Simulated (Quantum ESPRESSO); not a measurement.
# MgO (Periclase): modes at Γ and the response to a field

Aim: the zone-centre modes of MgO (Periclase).

Calculated with Quantum ESPRESSO 7.5; DFT PBEsol, scalar-relativistic, plane waves, PseudoDojo norm-conserving pseudopotentials.

**Measured values to reproduce.**

“Fully strained epitaxial Ti1-xMgxN(001) layers” (2019, arxiv:1901.10525) reports for MgO, rock salt, by XRD reciprocal space map, 113 reflection (commercial single-crystal MgO(001) substrate): lattice constant a (cubic lattice constant of substrate) 4.212 ± 0.001 Å.

“Infrared Optical Properties of Ferropericlase (Mg1-xFexO): Experiment and Theory” (2007, arxiv:0704.2267) reports for MgO, rocksalt, by infrared reflectance, oscillator fit (wedged single crystal slab, 295 K): ε∞ (high-frequency dielectric constant) 2.95 ± 0.1; infrared mode (TO phonon at Gamma (T1u)) 396.5 cm⁻¹.

Report form: the programs' logs are mostly left out.

The database entry behind the starting cell differs from later determinations by our own check (about 0.1 % long), so it need not match the best structure at ambient conditions.

## 1. The structure

It takes space group Fm-3m (No. 225, cubic). Conventional cell: a = 4.217 Å, b = 4.217 Å, c = 4.217 Å, α = 90.00°, β = 90.00°, γ = 90.00°. Nearest to Mg lie 6 O at 2.11 Å. Nearest to O lie 6 Mg at 2.11 Å. Farther neighbours and most contacts between anions are not listed.

## 2. A first look

Before anything dear is run, a loose run with smearing shows whether this is a metal and how far the cell is from rest.

Contents of probe.in:

```
&CONTROL
  calculation = 'scf'
  prefix      = 'x'
  outdir      = './tmp'
  pseudo_dir  = './pseudo'
  tprnfor     = .true.
  tstress     = .true.
  verbosity   = 'high'
/
&SYSTEM
  ibrav       = 0
  nat         = 2
  ntyp        = 2
  ecutwfc     = 92.0
  occupations = 'smearing'
  smearing    = 'gaussian'
  degauss     = 0.01
/
&ELECTRONS
  conv_thr         = 1.0d-07
  mixing_beta      = 0.7
  electron_maxstep = 100
/
ATOMIC_SPECIES
 Mg     24.3050  Mg.upf
 O      15.9990  O.upf
CELL_PARAMETERS angstrom
    -2.108500000    0.000000000    2.108500000
     0.000000000    2.108500000    2.108500000
    -2.108500000    2.108500000    0.000000000
ATOMIC_POSITIONS crystal
 Mg     0.000000000   0.000000000   0.000000000
 O      0.500000000   0.500000000   0.500000000
K_POINTS automatic
 8 8 8 0 0 0
```

Launch:

```console
$ OMP_NUM_THREADS=1 mpirun -n 4 pw.x -nk 4 -in probe.in > probe.out
```

Wall time 2.9 s (4 MPI ranks of Arm Neoverse V2, shared host).

Read from the output:

- volume per atom: 9.374 Å³
- pressure: -0.3660 GPa
- gap on the k-mesh: 4.630 eV

A gap of 4.6 eV opens on this mesh, so the crystal is taken as an insulator; the start stands at -0.37 GPa.

## 3. Relaxing the cell and atoms

The relaxation runs at a cutoff a fifth above that of the response, since stress converges more slowly with the basis than frequencies do. Forces and stress are brought to rest with tight thresholds.

Contents of relax.in:

```
&CONTROL
  calculation   = 'vc-relax'
  prefix        = 'x'
  outdir        = './tmp'
  pseudo_dir    = './pseudo'
  tprnfor       = .true.
  tstress       = .true.
  forc_conv_thr = 2.0d-05
  etot_conv_thr = 1.0d-07
  nstep         = 40
/
&SYSTEM
  ibrav       = 0
  nat         = 2
  ntyp        = 2
  ecutwfc     = 110
  occupations = 'fixed'
  nbnd        = 10
/
&ELECTRONS
  conv_thr         = 1.0d-11
  mixing_beta      = 0.7
  electron_maxstep = 100
/
&IONS
/
&CELL
  press_conv_thr = 0.2
/
ATOMIC_SPECIES
 Mg     24.3050  Mg.upf
 O      15.9990  O.upf
CELL_PARAMETERS angstrom
    -2.108500000    0.000000000    2.108500000
     0.000000000    2.108500000    2.108500000
    -2.108500000    2.108500000    0.000000000
ATOMIC_POSITIONS crystal
 Mg     0.000000000   0.000000000   0.000000000
 O      0.500000000   0.500000000   0.500000000
K_POINTS automatic
 8 8 8 0 0 0
```

Launch:

```console
$ OMP_NUM_THREADS=1 mpirun -n 4 pw.x -nk 4 -in relax.in > relax.out
```

Elapsed: 13 s, on 4 MPI ranks; 50 s of CPU time.

Little changed from the start: no atom moved by 0.005 Å and no cell edge by 0.1 %.

The last row of the table of steps is pw.x's closing run on a basis chosen anew for the final cell, so its energy can jump.

Numbers from this step:

| Item | Value |
| --- | --- |
| volume per atom | 9.354 Å³ |
| pressure | 0 GPa |
| gap on the k-mesh | 4.651 eV |

The volume changes by -0.2 % from the cell with which this run began.

## 4. Self-consistent run for the response

The response is built on this ground state, so it is converged far tighter than an energy would need. With a gap, occupations are fixed, which also allows the response to an electric field.

Contents of scf.in:

```
&CONTROL
  calculation = 'scf'
  prefix      = 'x'
  outdir      = './tmp'
  pseudo_dir  = './pseudo'
  tprnfor     = .true.
  tstress     = .true.
/
&SYSTEM
  ibrav       = 0
  nat         = 2
  ntyp        = 2
  ecutwfc     = 92.0
  occupations = 'fixed'
  nbnd        = 10
/
&ELECTRONS
  conv_thr         = 1.0d-12
  mixing_beta      = 0.7
  electron_maxstep = 100
/
ATOMIC_SPECIES
 Mg     24.3050  Mg.upf
 O      15.9990  O.upf
CELL_PARAMETERS angstrom
    -2.107033629    0.000000000    2.107033629
     0.000000000    2.107033629    2.107033629
    -2.107033629    2.107033629    0.000000000
ATOMIC_POSITIONS crystal
 Mg     0.000000000   0.000000000   0.000000000
 O      0.500000000   0.500000000   0.500000000
K_POINTS automatic
 8 8 8 0 0 0
```

Launch:

```console
$ OMP_NUM_THREADS=1 mpirun -n 4 pw.x -nk 4 -in scf.in > scf.out
```

Run time: 3.6 s. Hardware: 4 MPI ranks; 14 s of CPU time.

Read from the output:

* pressure: -0.01400 GPa

The cell stands at -0.014 GPa, close enough for phonons.

## 5. Linear response at Γ

At q = 0 one unit cell holds all displacements; symmetry groups them into irreducible representations that are solved one by one. The response to a field gives ε∞ and the Born charges, which polar modes need.

Contents of ph.in:

```
phonons
&INPUTPH
  prefix = 'x'
  outdir = './tmp'
  fildyn = 'g.dyn'
  tr2_ph = 1.0d-18
  epsil  = .true.
/
0.000000000000 0.000000000000 0.000000000000
```

Launch:

```console
$ OMP_NUM_THREADS=1 mpirun -n 4 ph.x -nk 4 -in ph.in > ph.out
```

Elapsed: 52 s, on 4 MPI ranks; 3.5 min of CPU time.

Numbers from this step:

```
miss of the charge sum rule                                       : 4.10e-4 e
largest acoustic frequency at the zone centre before the sum rule : -24.38 cm⁻¹
highest optical zone-centre mode (no LO-TO term)                  : 385.2 cm⁻¹
lowest optical zone-centre mode                                   : 385.2 cm⁻¹
mean high-frequency dielectric constant                           : 3.234
largest Born charge in size (third of the trace)                  : 1.986 e
```

Born charge (rows field, columns displacement), before the sum rule (e), principal values of the symmetric part by kind of site:

| atom | atoms with these values | low | middle | high | mean |
| --- | --- | --- | --- | --- | --- |
| Mg1 | 1 | 1.99 | 1.99 | 1.99 | 1.99 |
| O2 | 1 | -1.99 | -1.99 | -1.99 | -1.99 |

In full for Mg1:

```
1.99 0.00 0.00
0.00 1.99 0.00
0.00 0.00 1.99
```

High-frequency dielectric tensor:

```
3.23 0.00 0.00
0.00 3.23 0.00
0.00 0.00 3.23
```

The acoustic modes at Γ come out as far as 24.4 cm⁻¹ from zero, where they should vanish, a sizeable error of basis and grid or of the response kernel of this functional; the Born charges miss their sum rule by 4.1e-4 e, which is good.

## 6. Modes with the sum rule

A rigid shift of the crystal must cost nothing, but grids and finite bases break this; the acoustic sum rule is imposed before the matrix is diagonalised again. With Born charges the intensities follow, and the static dielectric tensor.

Contents of dynmat.in:

```
&INPUT
  fildyn = 'g.dyn'
  asr    = 'simple'
  fileig = 'dynmat.eig'
  lperm  = .true.
/
```

Launch:

```console
$ dynmat.x -in dynmat.in > dynmat.out
```

Wall time 0.48 s (1 thread).

Numbers from this step:

```yaml
highest_optical_zone_centre_mode_no_lo_to_term: 386.7 cm⁻¹
lowest_optical_zone_centre_mode: 386.7 cm⁻¹
mean_static_dielectric_constant: 10.42
```

Unit eigenvectors of the mass-weighted matrix after the sum rule; no LO-TO term. The modes at Γ (shares of kinetic energy by element, %):

| mode | frequency (cm⁻¹) | symmetry | Mg % | O % |
| --- | --- | --- | --- | --- |
| 1 | 0.0 | acoustic | 60 | 40 |
| 2 | 0.0 | acoustic | 60 | 40 |
| 3 | 0.0 | acoustic | 60 | 40 |
| 4 | 386.7 | T1u | 40 | 60 |
| 5 | 386.7 | T1u | 40 | 60 |
| 6 | 386.7 | T1u | 40 | 60 |

Displacements in mode 5 (386.7 cm⁻¹), the largest set to 1:
```
Mg1  0.00  0.00 -0.66
O2   0.00  0.00  1.00
```

Degenerate modes summed, no LO-TO term. Lines of the infrared spectrum (strongest = 100):

| position (cm⁻¹) | lines merged | label | IR intensity, relative |
| --- | --- | --- | --- |
| 387 | 3 | T1u | 100 |

Static dielectric tensor (ions relaxed, fixed cell):

```
10.42  0.00  0.00
 0.00 10.42  0.00
 0.00  0.00 10.42
```

The rule also moves an optical mode by 1.5 cm⁻¹.

## 7. A frozen mode

The atoms are moved along one mode, by 0.015 Å at most in any Cartesian component, and the restoring forces give its frequency without the response code: a check of the response kernel of this functional.

Contents of frozen.in:

```
&CONTROL
  calculation = 'scf'
  prefix      = 'x'
  outdir      = './tmp'
  pseudo_dir  = './pseudo'
  tprnfor     = .true.
/
&SYSTEM
  ibrav       = 0
  nat         = 2
  ntyp        = 2
  ecutwfc     = 92.0
  occupations = 'fixed'
  nbnd        = 10
/
&ELECTRONS
  conv_thr         = 1.0d-11
  mixing_beta      = 0.7
  electron_maxstep = 100
/
ATOMIC_SPECIES
 Mg     24.3050  Mg.upf
 O      15.9990  O.upf
CELL_PARAMETERS angstrom
    -2.107033629    0.000000000    2.107033629
     0.000000000    2.107033629    2.107033629
    -2.107033629    2.107033629    0.000000000
ATOMIC_POSITIONS crystal
 Mg     0.001616655  -0.001616655  -0.003069776
 O      0.497544291   0.502455709   0.504663304
K_POINTS automatic
 8 8 8 0 0 0
```

Launch:

```console
$ OMP_NUM_THREADS=1 mpirun -n 4 pw.x -nk 4 -in frozen.in > frozen.out
```

It took 11 s on 4 MPI ranks.

This step gave:

```yaml
frequency_from_the_forces: 389.2 cm⁻¹
frequency_from_linear_response: 386.7 cm⁻¹
```

The forces give 389.2 cm⁻¹ against 386.7 cm⁻¹ from linear response after the sum rule and 385.2 cm⁻¹ before it.

## 8. The LO-TO splitting (1 0 0)

A longitudinal polar mode sets up a macroscopic field that stiffens it; the term hangs on the direction from which q goes to zero.

Contents of dynmat.in:

```
&INPUT
  fildyn = 'g.dyn'
  asr    = 'simple'
  fileig = 'dynmat.eig'
  q(1)   = 1.0
  q(2)   = 0.0
  q(3)   = 0.0
/
```

Launch:

```console
$ dynmat.x -in dynmat.in > dynmat.out
```

Elapsed: 0.48 s, on 1 thread.

This step gave:

```yaml
highest_mode_moved_by_the_lo_to_term: 694.2 cm⁻¹
```

Zone-centre frequencies as printed; negative means imaginary. Modes:

| mode | frequency (cm⁻¹) |
| --- | --- |
| 1 | 0 |
| 2 | 0 |
| 3 | 0 |
| 4 | 386.7 |
| 5 | 386.7 |
| 6 | 694.2 |

The field moves one mode, from 387 to 694 cm⁻¹; the others stay.

## 9. Summary of results

```yaml
space_group_after_relaxation: Fm-3m
volume_per_atom: 9.35 Å³
gap_on_the_k_mesh: 4.65 eV
highest_optical_zone_centre_mode_no_lo_to_term: 386.7 cm⁻¹
highest_mode_moved_by_the_lo_to_term: 694.2 cm⁻¹
mean_high_frequency_dielectric_constant: 3.23
largest_born_charge_in_size_third_of_the_trace: 1.99 e
mean_static_dielectric_constant: 10.4
imaginary_optical_modes_at_the_zone_centre_no_q_mesh_in_this_session: none
```

What this shows: At the PBEsol level the optical modes of MgO (Periclase) at the zone centre (no LO-TO term) lie at 387 cm⁻¹. Along the directions run, the highest mode that the macroscopic field moves lies at 694 cm⁻¹. Lattice motion raises the mean dielectric constant from 3.234 to 10.42. The Born charge of O is -1.986 e against a formal charge of -2, close to the ionic value. The Lyddane-Sachs-Teller relation holds: (ωLO/ωTO)² is 3.22 and ε₀/ε∞ is 3.22. These are harmonic frequencies at zero temperature: anharmonic shifts and linewidths and thermal expansion are left out.

Computed beside measured:

```
                                      quantity  measured  PBEsol PseudoDojo norm-conserving, Quantum ESPRESSO
                        lattice constant a (Å)     4.212                                       4.214 (+0.0 %)
                       ε∞ (mean of the tensor)      2.95                                        3.23 (+9.6 %)
infrared mode, TO phonon at Gamma (T1u) (cm⁻¹)     396.5                                         387 (-2.5 %)
```

Measured values from arxiv:1901.10525 (2019) and arxiv:0704.2267 (2007).

How well it matches: The lattice constant a matches within 0.05 %: good agreement. The ε∞ is off by +9.6 %: fair agreement. The infrared mode is off by -2.5 %: good agreement. The grades are ours: good and fair within 0.7 and 1.5 % for the lattice constant a, 7 and 18 % for the ε∞ and 3 and 7 % for the infrared mode. For lattice constants and infrared mode the calculation has a static lattice, without zero-point motion or thermal expansion (measured at up to 295 K).

[Host names and launcher messages were left out of these logs when they were recorded.]

[Logs are printed without paths, hosts, clocks, repeated set-up lines and the standing remarks that a program may print on its own settings, such as how far it seeks lower states.]

[Hosts, paths, dates, database ids (printed as entryN), source tags and the programs' standing remarks are cut or masked in the printed files.]
